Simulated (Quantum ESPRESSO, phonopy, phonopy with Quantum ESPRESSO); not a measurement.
# Calculated records

```
! title: AlP (F-43m): a volume series of phonon spectra
! method: DFT LDA, scalar-relativistic, plane waves, GBRV ultrasoft pseudopotentials
! program: Quantum ESPRESSO 7.5, phonopy with Quantum ESPRESSO 4.10.0 / 7.5 and phonopy 4.10.0
! settings of one run: cutoff 30 Ry, 6×6×6 k-mesh, fixed occupations, 3×3×3 supercell, supercell k mesh 2×2×2, displacement 0.02 Å
! notes: The database entry behind the starting cell differs from later determinations by our own check (0.1 to 0.3 % short, probably kX units). The supercell is 9.6 Å across at its narrowest and was not tested against a larger one: only its own wavevectors are exact, and acoustic branches between them, with the entropy at low temperature, can be off.
! volume expansion coefficient at 300 K: 8.35 1e-6/K
! isothermal bulk modulus at 300 K: 86.58 GPa
! C_P at 300 K: 20.59 J/mol-atom/K
! Grüneisen parameter at 300 K: 0.427
! mean mode Grüneisen parameter at 300 K: 0.405
CELL_PARAMETERS angstrom
0.00000 2.71628 2.71628
2.71628 0.00000 2.71628
2.71628 2.71628 0.00000
ATOMIC_POSITIONS crystal
Al 0.00000 0.00000 0.00000
P 0.25000 0.25000 0.25000
```

Wall times in the study that this comes from, which may hold more runs than are used here (LDA, AlP, cutoff 30 Ry), on shared hosts:

| program | run | atoms | k-mesh | supercell | hardware | runs | wall time |
| --- | --- | --- | --- | --- | --- | --- | --- |
| Quantum ESPRESSO's pw.x | SCF | 2 | 6×6×6 | – | 8 MPI ranks of Arm Neoverse V1 | 1 | 1.2 s |
| Quantum ESPRESSO's pw.x | cell relaxation | 2 | 8×8×8 | – | 8 MPI ranks of Arm Neoverse V1 | 1 | 3.4 s |
| Quantum ESPRESSO's pw.x | SCF | 2 | 8×8×8 | – | 8 MPI ranks of Arm Neoverse V1 | 6 | 1.4 to 1.5 s each |
| Quantum ESPRESSO's ph.x | phonons by linear response | 2 | 8×8×8 | – | 8 MPI ranks of Arm Neoverse V1 | 6 | 10 to 11 s each |
| Quantum ESPRESSO's pw.x | SCF | 54 in the unit cell | 2×2×2 | 3×3×3 | 4 MPI ranks of Arm Neoverse V1 | 7 | 7.7 to 9.3 min each |

Each time is that of one step. Some steps read the files of earlier runs, which need not all be listed here.

[Logs are printed without paths, hosts, clocks, repeated set-up lines and the standing remarks that a program may print on its own settings, such as how far it seeks lower states.]

[Hosts, paths, dates, database ids (printed as entryN), source tags and the programs' standing remarks are cut or masked in the printed files.]

[A step with changed settings may run another functional than the one named; its input shows which.]
